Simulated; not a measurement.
# Dielectric function and optical constants of K2S, part 2 of 2

Wanted: where K2S starts to absorb, how strongly, and its refractive index.

DFT, PBE, plane-wave PAW, default files, scalar-relativistic, independent-particle optical response without local fields.

So far, electronic dielectric constant ε∞, mean over x, y and z (by symmetry where fewer were run): step 3 (spectrum) 3.50.

### 4. Static response with local fields

A static field by perturbation theory: the induced potential is included, and the Born charges come with it.

This step: DFT, PBE, plane-wave PAW, default files, scalar-relativistic, static field response by perturbation theory with local fields.

input.yaml

```yaml
crystal:
  lattice:
    - [0.0, 3.6955, 3.6955]
    - [3.6955, 0.0, 3.6955]
    - [3.6955, 3.6955, 0.0]
  atoms:
    - { symbol: K, position: [0.75, 0.75, 0.75] }
    - { symbol: K, position: [0.25, 0.25, 0.25] }
    - { symbol: S, position: [0.0, 0.0, 0.0] }
kpoints:
  mp_grid: { grid: [5, 5, 5] }
scf:
  occupations: { method: fixed }
hamiltonian:
  xc: pbe
  pseudopotentials: { kind: paw }
dielectric: {}
```

Started as:

```sh
> dft run input.yaml --threads 4 --pin off --max-ram 8192MiB --backend cpu --events-out ev --progress --plain --runs-dir out
```

Numbers of over 12 decimals in the logs are rounded to 6 here.

The program printed:

```text
[...]
Crystal: 3 atoms, lattice volume = 100.937 Å³
Basis set: ecut = 420 eV, 1989 PW (Γ), exchange–correlation on 72×72×72 points (8 copies of the dense FFT grid, shifted against one another)
Bands: 16, of which v1, the nominal top of the filled ones, is band 12 counted from 1 (11 counted from 0)
Symmetry: 48 space group operations
k-points: 18 of 125 (irreducible under 8 space group operations, time reversal used)
[...]
SCF iter   1: F=—  HF=-3980.854950 eV  |F-HF|=—  |Δ(HF+E_count)|=         —  Δρ=5.84e-4  dr2=7.61e-4  ethr=1.77e-3  ⟨swp⟩=4.8  Hψ=1317  notcnv=0  defer=32
[...]
SCF iter   8: F=-3980.854333 eV  HF=-3980.854333 eV  |F-HF|=1.50e-11  |Δ(HF+E_count)|=  5.68e-11  Δρ=1.25e-7  dr2=2.58e-11  ethr=1.00e-12  ⟨swp⟩=4.9  Hψ=1117  notcnv=0
SCF 1 converged in 8 iterations: F = -3980.854333 eV  dr2 = 2.58e-11
[...]
DFPT response loops at Γ: preconditioner auto → none (the input reference at scf.mixing.eps_inf says where Resta's filter doesn't serve); β = 0.50; Broyden in place of MSR1
── the response to a field inside a basis, on 6×6×6 k-points: an SCF that follows is theirs, and a resumed run solves both again ──
Bands: 13, of which v1, the nominal top of the filled ones, is band 12 counted from 1 (11 counted from 0)
k-points: 28 of 216 (irreducible under 12 space group operations)
[...]
Eigensolver: Dense (28 Hₖ)
SCF iter   1: F=—  HF=-3980.851301 eV  |F-HF|=—  |Δ(HF+E_count)|=         —  Δρ=3.98e-5  dr2=3.42e-7  ethr=1.00e-1
[...]
SCF iter   2: F=-3980.851302 eV  HF=-3980.851302 eV  |F-HF|=2.84e-7  |Δ(HF+E_count)|=   8.09e-7  Δρ=1.98e-5  dr2=7.44e-8  ethr=1.43e-9
SCF 1 converged in 2 iterations: F = -3980.851302 eV  dr2 = 7.44e-8
[...]
SCF converged after 8 iterations
Free energy (F): -3980.854333 eV
[...]
Internal energy: -3980.854333 eV  (E = F + TS)
E sigma→0 (E₀):  -3980.854333 eV
Fermi energy:    2.640735 eV
[...]
--- Band table (eV; the first three rows and the last of 18) ---
  k-point 0: bands = [... 8 lower, -6.9670, 2.4486, 2.4486, 2.4486, 5.0464, 8.1154, 8.1154, 10.1314]
  k-point 1: bands = [... 8 lower, -6.8931, 2.2262, 2.4940, 2.4940, 5.7902, 8.1808, 8.1808, 9.4049]
  k-point 2: bands = [... 8 lower, -6.7823, 2.0481, 2.5680, 2.5680, 6.9743, 8.1661, 8.4094, 8.4094]
  k-point 17: bands = [... 8 lower, -6.7293, 2.1430, 2.4006, 2.6234, 6.4815, 8.4065, 8.4339, 9.0821]
--- Dielectric response (ions clamped): 3 representative field directions + reference, inside a basis on a mesh of 216 k-points (Σ response iterations 12) ---
  ε∞ (high-frequency dielectric tensor):
        3.099081    -0.000000     0.000000
       -0.000000     3.099081    -0.000000
        0.000000    -0.000000     3.099081
  Born effective charges Z* (e; rows j = field, columns β = displacement):
    site 0:
         0.97205   -0.00000   -0.00000
         0.00000    0.97205    0.00000
        -0.00000    0.00000    0.97205
    site 1:
         0.97205    0.00000   -0.00000
        -0.00000    0.97205   -0.00000
        -0.00000    0.00000    0.97205
    site 2:
        -1.94410   -0.00000    0.00000
         0.00000   -1.94410    0.00000
         0.00000   -0.00000   -1.94410
  Z* charge neutrality: 7.105e-4 e pre-enforcement
  solved inside a basis spanned on kpoints, on 6×6×6 k-points, its susceptibility summed on 10×10×10: ε∞ is read to err by 6.7e-3, Z* by 9.8e-3 e (field_mesh: kpoints solves on kpoints); Z* is corrected for what the basis lacks
```

It took 14 s on 4 threads of Intel Xeon Platinum 8259CL at 2.50GHz (Skylake/Cascade Lake), shared host; peak memory 0.56 GiB.

Read-outs, printed or worked out from the files:

- electronic dielectric constant ε∞, mean over x, y and z (by symmetry where fewer were run): 3.099

ε∞ with local fields:

```
3.10 0.00 0.00
0.00 3.10 0.00
0.00 0.00 3.10
```

Diagonal elements. Born, by row:

```tsv
atom	Z*xx (e)	Z*yy (e)	Z*zz (e)
K1	0.972	0.972	0.972
K2	0.972	0.972	0.972
S3	-1.944	-1.944	-1.944
```

Mean Born charges are K +0.97 and S -1.94, against formal valences of +1 and -2. They lie near the ionic values.

### 5. What came out

```yaml
gap_on_the_path: 2.40 eV
least_direct_gap_on_the_path: 2.60 eV
electronic_dielectric_constant_eps_infinity_mean_over_x_y_and_z_by_symmetry_where_fewer_were_run_independent_particles: 3.50
absorption_onset_first_axis_alpha_over_1e4_cm_minus1_or_the_direct_gap_if_that_lies_higher: 2.60 eV
main_peak_of_im_epsilon_first_axis: 5.51 eV
centre_of_weight_of_the_strongest_loss_peak_in_the_window_first_axis: 9.77 eV
photocurrent_from_vertical_transitions_in_a_film_500_nm_thick_on_a_perfect_mirror_two_passes_am1p5g_no_front_reflection_all_carriers_collected: 4.90 mA/cm²
electronic_dielectric_constant_eps_infinity_mean_over_x_y_and_z_by_symmetry_where_fewer_were_run_static_response_with_local_fields: 3.10
```

At this level (PBE, independent particles) K2S has ε∞ = 3.50 (3.10 with local fields) and n = 1.89 at 1550 nm; absorption sets in near 2.6 eV, and Im ε peaks at 5.5 eV. The gap is indirect (2.40 eV), so absorption without phonons can begin only at the direct gap of 2.60 eV. Absorption passes 10⁴ cm⁻¹ from the direct gap on, 2.60 eV, inside the visible range. The strongest loss structure up to 20 eV has its centre of weight at 9.8 eV; a free-electron gas of the 18.3 electrons in the f-sum would put its plasmon at 15.8 eV. Distinct maxima of Im ε, read by a parabola through the highest points, lie at 4.29 eV (5.8), 5.51 eV (7.3), 7.59 eV (2.4) and 8.53 eV (4.4). The f-sum over the summed bands holds 18.3 of the cell's 24 electrons outside the frozen cores, 16 of which lie in bands more than 12 eV below the Fermi level, whose transitions come at higher energies. Up to 20 eV the strength has a mean oscillator energy of 7.7 eV, well above the main peak, so higher transitions carry much of it. A film 1 µm thick would pass 76 % of daylight and look yellow in transmission (x = 0.415, y = 0.504). A larger true gap would move the edge to shorter wavelengths and change the colour. With local fields and the functional's kernel the static response is 3.10 against 3.50 for independent particles (-12 %). In the base spectrum excitons and phonon-assisted transitions are missing, and so are local fields; PBE gaps are as a rule too small, which pulls the onset down and ε∞ up. In the base run ε includes the program's bounded estimate of what the bands above those summed add.

[Logs are printed without paths, hosts, clocks, repeated set-up lines and the standing remarks that a program may print on its own settings, such as how far it seeks lower states.]

[Hosts, paths, dates, database ids (printed as entryN), source tags and the programs' standing remarks are cut or masked in the printed files.]
